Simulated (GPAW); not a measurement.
# Zn K ELNES/XANES of Zn (Fm-3m) from DFT, part 3 of 3

What does one-electron theory with a core hole give for the Zn K edge of Zn (Fm-3m)?

GPAW 26.7.0; X-ray absorption from dipole matrix elements to empty bands, plane-wave PAW LDA.

So far. Step 5 (Spectrum with XCH, Zn atom 1): The total-energy difference is 9671.78 eV. One term is added: -30.82 eV, since the hole is spin-paired here and a spin-polarised one costs that much less in the free atom (computed apart). The photon energy is then 9640.96 eV. The tabulated edge of the element is 9659 eV. The functional leaves an error in such absolute values: in the free atom LDA prices this hole 19.1 eV below PBE (computed apart), and PBE is itself good to a few eV.

This is not the structure that Zn takes at ambient pressure and room temperature (hexagonal, No. 194); it is a model or a phase of other conditions.

### Step 8. Spectrum with XCH, Zn atom 1

A smaller cell brings the holes closer; here they are 2.8 Å apart.

Changed against the first core-hole run: supercell atoms from 8 to 2; the field's mesh follows (6×6×6 to 9×9×6).

xas.py

```python
import numpy as np
from ase import Atoms
from ase.parallel import parprint, paropen
from gpaw import GPAW, PW, FermiDirac, Mixer, MixerDif, setup_paths
from gpaw.test import gen
setup_paths.insert(0, '.')
gen('Zn', name='fch1s', xcname='LDA', corehole=(1, 0, 1), write_xml=True)
from gpaw.mpi import world
world.barrier()

atoms = Atoms('Zn2',
    cell=[[0, -1.964776, -1.964776],
     [0, -1.964776, 1.964776],
     [-3.929552, 0, 0]],
    scaled_positions=[[0, 0, 0],
     [0.5, 0.5, 0.5]],
    pbc=True)
atoms.calc = calc = GPAW(legacy_gpaw=True, mode=PW(430, force_complex_dtype=True), xc='LDA', setups={0: 'fch1s'},
    kpts={'size': (9, 9, 6), 'gamma': True}, occupations=FermiDirac(0.1),
    charge=-1, mixer=Mixer(0.1, 5, 50), maxiter=150,
    convergence={'density': 0.0001, 'eigenstates': 1e-6}, txt='scf.txt')
energy = atoms.get_potential_energy() + calc.get_reference_energy()
ef = calc.get_fermi_level()
out = dict(energy=energy, fermi=ef, forces=atoms.get_forces().tolist())
parprint(f'all-electron energy {energy:.4f} eV, Fermi level {ef:.4f} eV')
ev = np.array([[calc.get_eigenvalues(k, s) for k in range(len(calc.get_ibz_k_points()))] for s in range(calc.get_number_of_spins())])
out['homo'], out['lumo'], out['counts'] = ev[ev < ef].max(), ev[ev > ef].min(), sorted(set((ev < ef).sum((0, 2)).tolist()))
out['filled'] = (ev[:, 0] < ef).sum(1).tolist()

from ase.units import Ha
from gpaw.xas import dipole_matrix_elements
nb = int(calc.get_number_of_electrons() / 2) + 21
top = nb
nscf = calc.fixed_density(kpts={'size': (9, 9, 7), 'gamma': True},
    convergence={'eigenstates': 1.0}, txt='nscf.txt')
nscf.diagonalize_full_hamiltonian(nbands=nb)
cell = atoms.cell.array
ops = [cell.T @ U.T @ np.linalg.inv(cell.T) for U in nscf.wfs.kd.symmetry.op_scc]
E = np.arange(-6, 34, 0.1)
fwhm = np.interp(E, [4, 25], [1.67, 3.5])
Y, X, zero, highest = 0, 0, 1e9, 1e9
for spin in range(nscf.get_number_of_spins()):
    wfs = nscf.wfs
    A = dipole_matrix_elements(wfs.setups[0])
    eps = np.zeros((wfs.kd.nibzkpts, nb))
    d = np.zeros((3, A.shape[1], wfs.kd.nibzkpts, nb), complex)
    for kpt in wfs.kpt_u:
        if kpt.s == spin and 0 in kpt.P_ani:
            eps[kpt.k] = kpt.eps_n * Ha
            d[:, :, kpt.k] = (kpt.weight * wfs.nspins / 2) ** 0.5 * np.inner(A, kpt.P_ani[0])
    world.sum(eps)
    world.sum(d)
    T = np.einsum('amkn,bmkn->abkn', d, d.conj()).real
    T = sum(np.einsum('ai,ijkn,bj->abkn', R, T, R) for R in ops) / len(ops)
    empty = eps > ef
    zero, highest = min(zero, eps[empty].min()), min(highest, eps[:, top - 1].min())
    lines = [(eps, T, empty)] if spin == 0 else lines + [(eps, T, empty)]
for eps, T, empty in lines:
    f = np.einsum('aakn->akn', T).reshape(3, -1)
    x = eps.ravel() - zero
    w = np.interp(x, E, fwhm) / 2.35482
    g = np.exp(-0.5 * ((E[:, None] - x) / w) ** 2) / (w * (2 * np.pi) ** 0.5)
    Y = Y + (f * empty.ravel()) @ g.T
    X = X + (f * ~empty.ravel()) @ g.T
out.update(E=E.round(2).tolist(), xas=Y.tolist(), xes=X.tolist(), zero=zero, valid=highest - zero, nk=len(eps), nb=nb)
for i in range(0, len(E), 10):
    parprint(f'{E[i]:7.2f}', *(f'{v:10.3e}' for v in Y[:, i]))
import json
with paropen('out.json', 'w') as f:
    json.dump(out, f)
```

Started as:

```sh
OMP_NUM_THREADS=1 mpirun -n 2 gpaw python xas.py
```

Numbers of over 12 decimals in the logs are rounded to 6 here.

Output:

```text
Input parameters:
  charge: -1
  convergence: {density: 0.0001,
                eigenstates: 1e-06}
  kpts: {gamma: True,
         size: (9, 9, 6)}
  maxiter: 150
  mixer: {backend: pulay,
          beta: 0.1,
          method: separate,
          nmaxold: 5,
          weight: 50}
  mode: {ecut: 430.0,
         force_complex_dtype: True,
         name: pw}
  occupations: {fixmagmom: False,
[...]
*d    :    -0.035193
--------------------------------

Diagonalizing with gridspacing h=0.050

state   all-electron     PAW
-------------------------------
4s:      -0.603317    -0.603615
4p:      -0.343743    -0.343956
3d:      -1.035193    -1.035651
*f:                   -0.018332
-------------------------------
all-electron energy -87907.6237 eV, Fermi level 7.2825 eV
[...]
32.00  1.526e-07  1.585e-07  1.585e-07
  33.00  1.565e-07  1.602e-07  1.602e-07
[key lines of the parts left out:]
Converged after 21 iterations.
Dipole moment: (0.000000, 0.000000, 0.000000) |e|*Ang
Free energy:    -11.505695
Fermi level: 7.28252
```

The job ended after 29 s (2 MPI ranks of Arm Neoverse V2, shared host; peak memory 0.23 GiB; 58 s of CPU time).

These settings depart from the first run's and aren't meant as converged.

The scaled spectrum changes by 8 % r.m.s. The highest intensity below 24 eV goes from 8.0 eV (1.50) to 8.2 eV (1.41).

```csv
E (eV),first run,this run
-2.0,0.00,0.00
-0.5,0.18,0.16
1.0,0.58,0.59
2.5,0.74,0.82
4.0,0.93,0.92
5.5,1.09,1.26
7.0,1.33,1.33
8.5,1.47,1.39
10.0,1.21,1.18
11.5,0.99,1.02
13.0,0.95,1.00
14.5,1.06,1.14
16.0,1.07,1.01
17.5,0.97,0.76
19.0,0.72,0.70
20.5,0.60,0.66
22.0,0.65,0.67
23.5,0.66,0.71
25.0,0.70,0.75
26.5,0.75,0.79
28.0,0.80,0.83
29.5,0.86,0.85
```

### Step 9. With and without the hole

Both curves are counted from their own zero, so only the shift of weight within the empty states shows.

```csv
E (eV),no hole,XCH
-2.0,0.00,0.00
-1.0,0.06,0.06
0.0,0.27,0.34
1.0,0.47,0.58
2.0,0.52,0.72
3.0,0.54,0.76
4.0,0.73,0.93
5.0,0.80,1.05
6.0,0.88,1.13
7.0,1.11,1.33
8.0,1.26,1.50
9.0,1.34,1.39
10.0,1.32,1.21
11.0,1.22,1.05
12.0,1.14,0.95
13.0,1.09,0.95
14.0,1.11,1.01
15.0,1.21,1.09
16.0,1.27,1.07
17.0,1.25,1.02
18.0,1.13,0.91
19.0,0.96,0.72
20.0,0.78,0.60
21.0,0.69,0.62
22.0,0.71,0.65
23.0,0.76,0.65
24.0,0.76,0.67
25.0,0.74,0.70
26.0,0.76,0.74
27.0,0.81,0.76
```

With each curve scaled to its own mean, the area from −2 to 6 eV with the hole is 5.0 against 3.8, and the centre of weight from −1 to 20 eV moves by -1.0 eV: the hole pulls the absorber's empty states down.

### Step 10. Outcome

```
absorber and edge                               : Zn K, atom 1 of the ground-state input (counted from 1)
surroundings                                    : 12 Zn at 2.78 Å (cuboctahedral, site symmetry m-3m)
highest intensity below 24 eV                   : 8.0 eV above the zero, height 1.50
photon energy of the zero, with the added terms : 9641.0 eV (raw 9671.8 eV; LDA puts this hole about 19 eV below PBE, itself good to a few eV)
```

In words: The Zn K edge of atom 1, with 12 Zn at 2.78 Å (cuboctahedral, site symmetry m-3m), has its highest intensity of the first 24 eV at 8.0 eV above the zero, near 9649 eV in photon energy (LDA puts this hole about 19 eV below PBE, itself good to a few eV), 1.5 times the mean level of the first 20 eV (Gaussian full width 1.67 eV up to 4 eV, rising linearly to 3.5 eV at 25 eV). With each curve scaled to its own mean, the area from −2 to 6 eV with the hole is 5.0 against 3.8, and the centre of weight from −1 to 20 eV moves by -1.0 eV: the hole pulls the absorber's empty states down. Changing the core hole to FCH alters the shape by 4 % r.m.s., so the result is insensitive to this choice. A cell with holes 2.8 Å apart changes the curve by 8 % r.m.s. (8 % after the best shift). The script folds with a Gaussian, whereas the core hole's own line is a Lorentzian, so the onset is too steep and the first peak too high. The holes are only 5.6 Å apart, so the shape is probably not converged with cell size; no larger cell was run here. The structure is a computed Materials Project entry and may be a hypothetical form.

[Banner, clock and machine lines of the logs are left out without a mark of their own.]

[Logs are printed without paths, hosts, clocks, repeated set-up lines and the standing remarks that a program may print on its own settings, such as how far it seeks lower states.]

[Hosts, paths, dates, database ids (printed as entryN), source tags and the programs' standing remarks are cut or masked in the printed files.]

[Lists of maxima count a maximum above −3 eV only where it reaches 4 % of the highest in the window and stands out from its surroundings by 2 % of it (1.5 % where it reaches 55 %); shoulders and weaker maxima are passed over, and of the rest the first, up to two pre-edge ones and the few strongest are named.]
